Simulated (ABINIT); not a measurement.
## TlBr: electron–phonon self-energy of the band edges in ABINIT

Wanted: Fan–Migdal and Debye–Waller terms at the band edges of TlBr, and their convergence with the wavevector mesh.

Main program and level: ABINIT 10.8.3; DFT LDA, scalar-relativistic, plane waves, PseudoDojo norm-conserving pseudopotentials.

**1. The structure**

The structure is cubic, space group Fm-3m (No. 225). Conventional cell: a = 6.684 Å, b = 6.684 Å, c = 6.684 Å, α = 90.00°, β = 90.00°, γ = 90.00°. Nearest to Tl lie 6 Br at 3.34 Å. Nearest to Br lie 6 Tl at 3.34 Å. Farther neighbours and most contacts between anions are not listed.

**2. Relaxing the structure**

Gaps and masses hang on the geometry, which is therefore relaxed at this level first.

Input file relax.abi:

```
# relaxation
ionmov 2
optcell 2
ecutsm 0.5
dilatmx 1.08
ntime 40
tolmxf 2.0d-06
tolvrs 1.0d-14
prtwf 0
prtden 0
chksymtnons 0

# basis, mesh and filling
ecut 31.0
ngkpt 6 6 6
nshiftk 1
shiftk 0.0 0.0 0.0
istwfk *1
occopt 1
nband 10
nstep 100
diemac 9.0
prtebands 0
prtgsr 0

# cell and atoms
acell 8.931527446 8.931527446 8.931527446
rprim 
    -0.7071067812 0.0 0.7071067812
    0.0 0.7071067812 0.7071067812
    -0.7071067812 0.7071067812 0.0
ntypat 2
znucl 81 35
natom 2
typat 1 2
xred 
    0.0 0.0 0.0
    0.5 0.5 0.5
pp_dirpath "./pseudo"
pseudos "Tl.upf, Br.upf"
```

The run is started by

```sh
$ OMP_NUM_THREADS=1 mpirun -n 4 abinit relax.abi > relax.log
```

Numbers of over 12 decimals in the logs are rounded to 6 here.

What it wrote:

```text
- input  file    -> relax.abi
- output file    -> relax.abo
- root for input  files -> relaxi
- root for output files -> relaxo

 Symmetries : space group Fm -3 m (#225); Bravais cF (face-center cubic)
================================================================================
 Values of the parameters that define the memory need of the present run
     intxc =       0    ionmov =       2      iscf =       7    lmnmax =       6
[...]
0.01389    0.11111    0.11111    0.05556
           xangst      0.0000000000E+00  0.0000000000E+00  0.0000000000E+00
[...]
xcart      0.0000000000E+00  0.0000000000E+00  0.0000000000E+00
                      -6.0644323991E+00  6.0644323991E+00  6.0644323991E+00
             xred      0.0000000000E+00  0.0000000000E+00  0.0000000000E+00
                       5.0000000000E-01  5.0000000000E-01  5.0000000000E-01
            znucl       81.00000   35.00000

================================================================================
[key lines of the parts left out:]
pressure_GPa:   5.4933E-05
Total energy (etotal) [Ha]= -7.65113712804460E+01
```

The job ended after 58 s (4 MPI ranks of Arm Neoverse V1, shared host; peak memory 0.1 GiB; 3.9 min of CPU time).

Relaxation path:

| step | energy less that of the first step (eV) | largest force (eV/Å) | volume (Å³) |
| --- | --- | --- | --- |
| 1 | 0.0000 | 0.0000 | 74.66 |
| 2 | -0.0078 | 0.0000 | 74.12 |
| 3 | -0.0667 | 0.0000 | 64.18 |
| 4 | -0.0714 | 0.0000 | 66.50 |
| 5 | -0.0716 | 0.0000 | 66.12 |
| 6 | -0.0716 | 0.0000 | 66.10 |

| conventional cell, symmetrised | before | after | change |
| --- | --- | --- | --- |
| a (Å) | 6.684 | 6.418 | -4.0 % |
| b (Å) | 6.684 | 6.418 | -4.0 % |
| c (Å) | 6.684 | 6.418 | -4.0 % |
| volume (Å³/atom) | 37.33 | 33.05 | -11.5 % |

The relaxed structure:

```xyz
2
Lattice="-3.2092 0.0000 3.2092 0.0000 3.2092 3.2092 -3.2092 3.2092 0.0000" Properties=species:S:1:pos:R:3 pbc="T T T"
Tl    0.0000    0.0000    0.0000
Br   -3.2092    3.2092    3.2092
```

Numbers from this step:

- free energy: -2081.9805 eV
- volume per atom: 33.05 Å³
- pressure: 5.49e-5 GPa

The cell shrank by 11.5 % in volume.

**3. Ground state**

The ground state, with its potential written out for the Sternheimer part of the self-energy.

Input file gs.abi:

```
# ground state
tolvrs 1.0d-16
prtden 1
prtwf 1

# basis, mesh and filling
ecut 31.0
ngkpt 8 8 8
nshiftk 1
shiftk 0.0 0.0 0.0
istwfk *1
occopt 1
nband 10
nstep 100
diemac 9.0
prtebands 0
prtgsr 0

# cell and atoms
acell 8.576402547 8.576402547 8.576402547
rprim 
    -0.7071067812 0.0 0.7071067812
    0.0 0.7071067812 0.7071067812
    -0.7071067812 0.7071067812 0.0
ntypat 2
znucl 81 35
natom 2
typat 1 2
xred 
    0.0 0.0 0.0
    0.5 0.5 0.5
pp_dirpath "./pseudo"
pseudos "Tl.upf, Br.upf"

prtpot 1
```

The run is started by

```sh
$ OMP_NUM_THREADS=1 mpirun -n 4 abinit gs.abi > gs.log
```

What it wrote:

```text
- input  file    -> gs.abi
- output file    -> gs.abo
- root for input  files -> gsi
- root for output files -> gso

 Symmetries : space group Fm -3 m (#225); Bravais cF (face-center cubic)
================================================================================
 Values of the parameters that define the memory need of the present run
     intxc =       0    ionmov =       0      iscf =       7    lmnmax =       6
     lnmax =       6     mgfft =      45  mpssoang =       3    mqgrid =    3001
[...]
0.04688    0.09375    0.04688    0.02344    0.01172
           xangst      0.0000000000E+00  0.0000000000E+00  0.0000000000E+00
[...]
xcart      0.0000000000E+00  0.0000000000E+00  0.0000000000E+00
                      -6.0644323993E+00  6.0644323993E+00  6.0644323993E+00
             xred      0.0000000000E+00  0.0000000000E+00  0.0000000000E+00
                       5.0000000000E-01  5.0000000000E-01  5.0000000000E-01
            znucl       81.00000   35.00000

================================================================================
[key lines of the parts left out:]
pressure_GPa:  -2.3750E-02
```

Run time: 24 s. Hardware: 4 MPI ranks; peak memory 0.09 GiB.

This step gave:

| Property | Result |
| --- | --- |
| free energy | -2081.9809 eV |
| pressure | -0.02375 GPa |

The run ends at a pressure of -0.02 GPa.

**4. Linear response on the coarse mesh**

Phonons and first-order potentials on the 4×4×4 mesh, with the field response for the long-range dipole terms.

Input file dfpt.abi:

```
ndtset 9

# common to the responses
getwfk_filepath "gso_WFK"
nqpt 1
kptopt 3
rfphon 1
rfatpol 1 2
rfdir 1 1 1
tolvrs 1.0d-08
prtpot 1
prtwf 0
prepgkk 0

# d/dk
qpt1 0.0 0.0 0.0
kptopt1 2
rfphon1 0
rfelfd1 2
iscf1 -3
tolvrs1 0.0
tolwfr1 1.0d-18
prtwf1 1
prtpot1 0

# zone centre: displacements and field
qpt2 0.0 0.0 0.0
kptopt2 2
rfelfd2 3
getddk2 1

# the other wavevectors
qpt3 0.25 0.0 0.0
qpt4 0.5 0.0 0.0
qpt5 0.25 0.25 0.0
qpt6 0.5 0.25 0.0
qpt7 -0.25 0.25 0.0
qpt8 0.5 0.5 0.0
qpt9 -0.25 0.5 0.25
getwfq_filepath3 "gso_WFK"
getwfq_filepath4 "gso_WFK"
getwfq_filepath5 "gso_WFK"
getwfq_filepath6 "gso_WFK"
getwfq_filepath7 "gso_WFK"
getwfq_filepath8 "gso_WFK"
getwfq_filepath9 "gso_WFK"

# basis, mesh and filling
ecut 31.0
ngkpt 8 8 8
nshiftk 1
shiftk 0.0 0.0 0.0
istwfk *1
occopt 1
nband 10
nstep 100
diemac 9.0
prtebands 0
prtgsr 0

# cell and atoms
acell 8.576402547 8.576402547 8.576402547
rprim 
    -0.7071067812 0.0 0.7071067812
    0.0 0.7071067812 0.7071067812
    -0.7071067812 0.7071067812 0.0
ntypat 2
znucl 81 35
natom 2
typat 1 2
xred 
    0.0 0.0 0.0
    0.5 0.5 0.5
pp_dirpath "./pseudo"
pseudos "Tl.upf, Br.upf"
```

The run is started by

```sh
$ OMP_NUM_THREADS=1 mpirun -n 4 abinit dfpt.abi > dfpt.log
```

What it wrote:

```text
- input  file    -> dfpt.abi
- output file    -> dfpt.abo
- root for input  files -> dfpti
- root for output files -> dfpto

 DATASET    1 : space group Fm -3 m (#225); Bravais cF (face-center cubic)
================================================================================
 Values of the parameters that define the memory need for DATASET  1 (RF).
     intxc =       0      iscf =      -3    lmnmax =       6     lnmax =       6
     mgfft =      45  mpssoang =       3    mqgrid =    3001     natom =       2
[...]
[...]
                       outvars : Printing only first  50 k-points.
           xangst      0.0000000000E+00  0.0000000000E+00  0.0000000000E+00
[...]
xcart      0.0000000000E+00  0.0000000000E+00  0.0000000000E+00
                      -6.0644323993E+00  6.0644323993E+00  6.0644323993E+00
             xred      0.0000000000E+00  0.0000000000E+00  0.0000000000E+00
                       5.0000000000E-01  5.0000000000E-01  5.0000000000E-01
            znucl       81.00000   35.00000

================================================================================
```

Wall time 1.6 h (4 MPI ranks); peak memory 0.32 GiB.

ε∞:

```
6.03 0.00 0.00
0.00 6.03 0.00
0.00 0.00 6.03
```

The ε∞ is isotropic, 6.03.

**5. Bands for the sum, n bands 24**

The sum over wavevectors needs wavefunctions at k + q, with a few empty bands.

Input file nscf4_20.abi:

```
# bands on the mesh of the sum
iscf -2
getden_filepath "gso_DEN"
tolwfr 1.0d-16
nbdbuf 4
prtwf 1

# basis, mesh and filling
ecut 31.0
ngkpt 4 4 4
nshiftk 1
shiftk 0.0 0.0 0.0
istwfk *1
occopt 1
nband 24
nstep 100
diemac 9.0
prtebands 0
prtgsr 0

# cell and atoms
acell 8.576402547 8.576402547 8.576402547
rprim 
    -0.7071067812 0.0 0.7071067812
    0.0 0.7071067812 0.7071067812
    -0.7071067812 0.7071067812 0.0
ntypat 2
znucl 81 35
natom 2
typat 1 2
xred 
    0.0 0.0 0.0
    0.5 0.5 0.5
pp_dirpath "./pseudo"
pseudos "Tl.upf, Br.upf"
```

The run is started by

```sh
$ OMP_NUM_THREADS=1 mpirun -n 4 abinit nscf4_20.abi > nscf4_20.log
```

What it wrote:

```text
- input  file    -> nscf4_20.abi
- output file    -> nscf4_20.abo
- root for input  files -> nscf4_20i
- root for output files -> nscf4_20o

 Symmetries : space group Fm -3 m (#225); Bravais cF (face-center cubic)
================================================================================
 Values of the parameters that define the memory need of the present run
     intxc =       0    ionmov =       0      iscf =      -2    lmnmax =       6
     lnmax =       6     mgfft =      45  mpssoang =       3    mqgrid =    3001
[...]
typat      1  2
              wtk        0.01563    0.12500    0.06250    0.09375    0.37500    0.18750
                         0.04688    0.09375
           xangst      0.0000000000E+00  0.0000000000E+00  0.0000000000E+00
[...]
xcart      0.0000000000E+00  0.0000000000E+00  0.0000000000E+00
                      -6.0644323993E+00  6.0644323993E+00  6.0644323993E+00
             xred      0.0000000000E+00  0.0000000000E+00  0.0000000000E+00
                       5.0000000000E-01  5.0000000000E-01  5.0000000000E-01
            znucl       81.00000   35.00000

================================================================================
```

Wall time 8.7 s (4 MPI ranks); peak memory 0.07 GiB.

Numbers from this step:

```yaml
gap_on_the_mesh_of_this_run: 1.494 eV
```

**6. Self-energy, k-mesh 4×4×4, fine mesh 4×4×4**

The Fan–Migdal and Debye–Waller terms at the band edges. High empty bands enter by the Sternheimer equation, and the divergence of polar coupling at the zone centre is integrated analytically.

Input file eph_q4.abi:

```
# electron-phonon self-energy
optdriver 7
eph_task 4
getddb_filepath "merged_DDB"
getdvdb_filepath "merged_DVDB"
getwfk_filepath "nscf4_20o_WFK"
getpot_filepath "gso_POT"
ddb_ngqpt 4 4 4
eph_ngqpt_fine 4 4 4
eph_stern 1
eph_intmeth 1
zcut 0.01 eV
tmesh 0.0 100.0 9
gw_qprange 0
symsigma 1
eph_frohl_ntheta 12
nfreqsp 241
freqspmax 2.4 eV
prtphdos 0
mixprec 1
boxcutmin 1.1
tolwfr 1.0d-14

# basis, mesh and filling
ecut 31.0
ngkpt 4 4 4
nshiftk 1
shiftk 0.0 0.0 0.0
istwfk *1
occopt 1
nband 20
nstep 100
diemac 9.0
prtebands 0
prtgsr 0

# cell and atoms
acell 8.576402547 8.576402547 8.576402547
rprim 
    -0.7071067812 0.0 0.7071067812
    0.0 0.7071067812 0.7071067812
    -0.7071067812 0.7071067812 0.0
ntypat 2
znucl 81 35
natom 2
typat 1 2
xred 
    0.0 0.0 0.0
    0.5 0.5 0.5
pp_dirpath "./pseudo"
pseudos "Tl.upf, Br.upf"
```

Input file mrgddb.in:

```
merged_DDB
merged
8
dfpto_DS2_DDB
dfpto_DS3_DDB
dfpto_DS4_DDB
dfpto_DS5_DDB
dfpto_DS6_DDB
dfpto_DS7_DDB
dfpto_DS8_DDB
dfpto_DS9_DDB
```

Input file mrgdv.in:

```
merged_DVDB
merged
28
dfpto_DS2_POT1
dfpto_DS2_POT4
dfpto_DS3_POT1
dfpto_DS3_POT2
dfpto_DS3_POT4
dfpto_DS3_POT5
dfpto_DS4_POT1
dfpto_DS4_POT2
dfpto_DS4_POT4
dfpto_DS4_POT5
dfpto_DS5_POT1
dfpto_DS5_POT4
dfpto_DS6_POT1
dfpto_DS6_POT2
dfpto_DS6_POT3
dfpto_DS6_POT4
dfpto_DS6_POT5
dfpto_DS6_POT6
dfpto_DS7_POT1
dfpto_DS7_POT3
dfpto_DS7_POT4
dfpto_DS7_POT6
dfpto_DS8_POT1
dfpto_DS8_POT4
dfpto_DS9_POT1
dfpto_DS9_POT2
dfpto_DS9_POT4
dfpto_DS9_POT5
```

The run is started by

```sh
$ OMP_NUM_THREADS=1 mpirun -n 4 abinit eph_q4.abi > eph_q4.log
```

What it wrote:

```text
- input  file    -> eph_q4.abi
- output file    -> eph_q4.abo
- root for input  files -> eph_q4i
- root for output files -> eph_q4o

 Symmetries : space group Fm -3 m (#225); Bravais cF (face-center cubic)
================================================================================
 Values of the parameters that define the memory need of the present run
     intxc =       0    ionmov =       0      iscf =       7    lmnmax =       6
     lnmax =       6     mgfft =      24  mpssoang =       3    mqgrid =    3001
[...]
tolwfr      1.00000000E-14
            tmesh      0.00000000E+00  1.00000000E+02  9.00000000E+00
            typat      1  2
           xangst      0.0000000000E+00  0.0000000000E+00  0.0000000000E+00
[...]
xcart      0.0000000000E+00  0.0000000000E+00  0.0000000000E+00
                      -6.0644323993E+00  6.0644323993E+00  6.0644323993E+00
             xred      0.0000000000E+00  0.0000000000E+00  0.0000000000E+00
                       5.0000000000E-01  5.0000000000E-01  5.0000000000E-01
             zcut      3.67493222E-04 Hartree
            znucl       81.00000   35.00000

================================================================================
```

It took 4 s on 4 MPI ranks; peak memory 0.09 GiB.

Bands 1 to 10 are filled. Self energy, by row:

| T (K) | k1 | k2 | k3 | band | E_KS (eV) | E_QP (eV) | E_QP - E_KS (eV) | Re Sigma(E_KS) (eV) | Im Sigma(E_KS) (eV) | Z | Fan-Migdal (eV) | Debye-Waller (eV) |
| --- | --- | --- | --- | --- | --- | --- | --- | --- | --- | --- | --- | --- |
| 0 | 0.5 | 0 | 0 | 10 | 2.192 | 2.308 | 0.116 | 0.119 | 0 | 0.979 | -0.341 | 0.46 |
| 0 | 0.5 | 0 | 0 | 11 | 3.686 | 3.571 | -0.115 | -0.117 | 0 | 0.986 | -0.214 | 0.097 |
| 300 | 0.5 | 0 | 0 | 10 | 2.192 | 2.207 | 0.015 | 0.02 | -0.003 | 0.78 | -5.959 | 5.979 |
| 300 | 0.5 | 0 | 0 | 11 | 3.686 | 3.602 | -0.084 | -0.098 | -0.002 | 0.856 | -1.297 | 1.199 |
| 600 | 0.5 | 0 | 0 | 10 | 2.192 | 2.141 | -0.05 | -0.079 | -0.006 | 0.64 | -12.01 | 11.93 |
| 600 | 0.5 | 0 | 0 | 11 | 3.686 | 3.627 | -0.059 | -0.079 | -0.003 | 0.749 | -2.471 | 2.392 |

Non-adiabatic Allen-Heine-Cardona theory, fixed cell. The shift of the fundamental gap, on the mass shell by temperature:

| temperature (K) | shift of the fundamental gap, on the mass shell (meV) |
| --- | --- |
| 0 | -236 |
| 100 | -197 |
| 200 | -158 |
| 300 | -118 |
| 400 | -79 |
| 500 | -39 |
| 600 | 0 |
| 700 | 40 |
| 800 | 79 |

**7. The electron–phonon self-energy, k-mesh 8×8×8, fine mesh 8×8×8**

A denser mesh for the sum, with the potentials interpolated from the coarse one.

eph_q8.abi, as its differences from eph_q4.abi of step 6:

```diff
@@ -5,6 +5,6 @@
 getdvdb_filepath "merged_DVDB"
-getwfk_filepath "nscf4_20o_WFK"
+getwfk_filepath "nscf8_20o_WFK"
 getpot_filepath "gso_POT"
 ddb_ngqpt 4 4 4
-eph_ngqpt_fine 4 4 4
+eph_ngqpt_fine 8 8 8
 eph_stern 1
@@ -25,3 +25,3 @@
 ecut 31.0
-ngkpt 4 4 4
+ngkpt 8 8 8
 nshiftk 1
```

The run is started by

```sh
$ OMP_NUM_THREADS=1 mpirun -n 4 abinit eph_q8.abi > eph_q8.log
```

What it wrote:

```text
- input  file    -> eph_q8.abi
- output file    -> eph_q8.abo
- root for input  files -> eph_q8i
- root for output files -> eph_q8o

 Symmetries : space group Fm -3 m (#225); Bravais cF (face-center cubic)
================================================================================
 Values of the parameters that define the memory need of the present run
     intxc =       0    ionmov =       0      iscf =       7    lmnmax =       6
     lnmax =       6     mgfft =      24  mpssoang =       3    mqgrid =    3001
[...]
tolwfr      1.00000000E-14
            tmesh      0.00000000E+00  1.00000000E+02  9.00000000E+00
            typat      1  2
           xangst      0.0000000000E+00  0.0000000000E+00  0.0000000000E+00
[...]
xcart      0.0000000000E+00  0.0000000000E+00  0.0000000000E+00
                      -6.0644323993E+00  6.0644323993E+00  6.0644323993E+00
             xred      0.0000000000E+00  0.0000000000E+00  0.0000000000E+00
                       5.0000000000E-01  5.0000000000E-01  5.0000000000E-01
             zcut      3.67493222E-04 Hartree
            znucl       81.00000   35.00000

================================================================================
```

It took 9.6 s on 4 MPI ranks; peak memory 0.11 GiB.

Bands 1 to 10 are filled. Self energy, by row:

| T (K) | k1 | k2 | k3 | band | E_KS (eV) | E_QP (eV) | E_QP - E_KS (eV) | Re Sigma(E_KS) (eV) | Im Sigma(E_KS) (eV) | Z | Fan-Migdal (eV) | Debye-Waller (eV) |
| --- | --- | --- | --- | --- | --- | --- | --- | --- | --- | --- | --- | --- |
| 0 | 0.5 | 0 | 0 | 10 | 2.192 | 2.254 | 0.062 | 0.063 | 0 | 0.975 | -0.382 | 0.445 |
| 0 | 0.5 | 0 | 0 | 11 | 3.686 | 3.626 | -0.06 | -0.061 | 0 | 0.983 | -0.155 | 0.094 |
| 300 | 0.5 | 0 | 0 | 10 | 2.192 | 2.216 | 0.024 | 0.031 | -0.003 | 0.797 | -5.061 | 5.092 |
| 300 | 0.5 | 0 | 0 | 11 | 3.686 | 3.626 | -0.059 | -0.069 | -0.002 | 0.863 | -1.073 | 1.004 |
| 600 | 0.5 | 0 | 0 | 10 | 2.192 | 2.193 | 0.001 | 0.001 | -0.005 | 0.663 | -10.15 | 10.15 |
| 600 | 0.5 | 0 | 0 | 11 | 3.686 | 3.626 | -0.06 | -0.079 | -0.003 | 0.759 | -2.08 | 2.002 |

Non-adiabatic Allen-Heine-Cardona theory, fixed cell. Table of shift of the fundamental gap, on the mass shell by temperature:

| temperature (K) | shift of the fundamental gap, on the mass shell (meV) |
| --- | --- |
| 0 | -124 |
| 100 | -114 |
| 200 | -106 |
| 300 | -100 |
| 400 | -93 |
| 500 | -86 |
| 600 | -80 |
| 700 | -74 |
| 800 | -67 |

On the mass shell the zero-point shift moves by +112 meV from the mesh before.

**8. Self-energy, k-mesh 16×16×16, fine mesh 16×16×16**

A denser mesh for the sum, with the potentials interpolated from the coarse one.

eph_q16.abi, as its differences from eph_q8.abi of step 7:

```diff
@@ -5,6 +5,6 @@
 getdvdb_filepath "merged_DVDB"
-getwfk_filepath "nscf8_20o_WFK"
+getwfk_filepath "nscf16_20o_WFK"
 getpot_filepath "gso_POT"
 ddb_ngqpt 4 4 4
-eph_ngqpt_fine 8 8 8
+eph_ngqpt_fine 16 16 16
 eph_stern 1
@@ -25,3 +25,3 @@
 ecut 31.0
-ngkpt 8 8 8
+ngkpt 16 16 16
 nshiftk 1
```

The run is started by

```sh
$ OMP_NUM_THREADS=1 mpirun -n 4 abinit eph_q16.abi > eph_q16.log
```

What it wrote:

```text
- input  file    -> eph_q16.abi
- output file    -> eph_q16.abo
- root for input  files -> eph_q16i
- root for output files -> eph_q16o

 Symmetries : space group Fm -3 m (#225); Bravais cF (face-center cubic)
================================================================================
 Values of the parameters that define the memory need of the present run
     intxc =       0    ionmov =       0      iscf =       7    lmnmax =       6
     lnmax =       6     mgfft =      24  mpssoang =       3    mqgrid =    3001
[...]
tolwfr      1.00000000E-14
            tmesh      0.00000000E+00  1.00000000E+02  9.00000000E+00
            typat      1  2
           xangst      0.0000000000E+00  0.0000000000E+00  0.0000000000E+00
[...]
xcart      0.0000000000E+00  0.0000000000E+00  0.0000000000E+00
                      -6.0644323993E+00  6.0644323993E+00  6.0644323993E+00
             xred      0.0000000000E+00  0.0000000000E+00  0.0000000000E+00
                       5.0000000000E-01  5.0000000000E-01  5.0000000000E-01
             zcut      3.67493222E-04 Hartree
            znucl       81.00000   35.00000

================================================================================
```

The job ended after 43 s (4 MPI ranks; peak memory 0.18 GiB; 2.8 min of CPU time).

Bands 1 to 10 are filled. Self energy, by row:

| T (K) | k1 | k2 | k3 | band | E_KS (eV) | E_QP (eV) | E_QP - E_KS (eV) | Re Sigma(E_KS) (eV) | Im Sigma(E_KS) (eV) | Z | Fan-Migdal (eV) | Debye-Waller (eV) |
| --- | --- | --- | --- | --- | --- | --- | --- | --- | --- | --- | --- | --- |
| 0 | 0.5 | 0 | 0 | 10 | 2.192 | 2.227 | 0.035 | 0.037 | 0 | 0.953 | -0.409 | 0.446 |
| 0 | 0.5 | 0 | 0 | 11 | 3.686 | 3.653 | -0.033 | -0.034 | 0 | 0.966 | -0.128 | 0.094 |
| 300 | 0.5 | 0 | 0 | 10 | 2.192 | 2.207 | 0.015 | 0.02 | -0.004 | 0.726 | -5.135 | 5.155 |
| 300 | 0.5 | 0 | 0 | 11 | 3.686 | 3.643 | -0.043 | -0.054 | -0.002 | 0.802 | -1.07 | 1.016 |
| 600 | 0.5 | 0 | 0 | 10 | 2.192 | 2.198 | 0.006 | 0.01 | -0.008 | 0.57 | -10.27 | 10.28 |
| 600 | 0.5 | 0 | 0 | 11 | 3.686 | 3.634 | -0.052 | -0.078 | -0.005 | 0.67 | -2.103 | 2.025 |

Non-adiabatic Allen-Heine-Cardona theory, fixed cell. Table of shift of the fundamental gap, on the mass shell by temperature:

| temperature (K) | shift of the fundamental gap, on the mass shell (meV) |
| --- | --- |
| 0 | -71 |
| 100 | -67 |
| 200 | -70 |
| 300 | -74 |
| 400 | -79 |
| 500 | -83 |
| 600 | -88 |
| 700 | -93 |
| 800 | -97 |

On the mass shell the zero-point shift moves by +53 meV from the mesh before.

(Part 1 of 2 ends here.)

[Launcher and loader lines and one remark on files are left out of these logs.]

[Logs are printed without paths, hosts, clocks, repeated set-up lines and the standing remarks that a program may print on its own settings, such as how far it seeks lower states.]

[Hosts, paths, dates, database ids (printed as entryN), source tags and the programs' standing remarks are cut or masked in the printed files.]
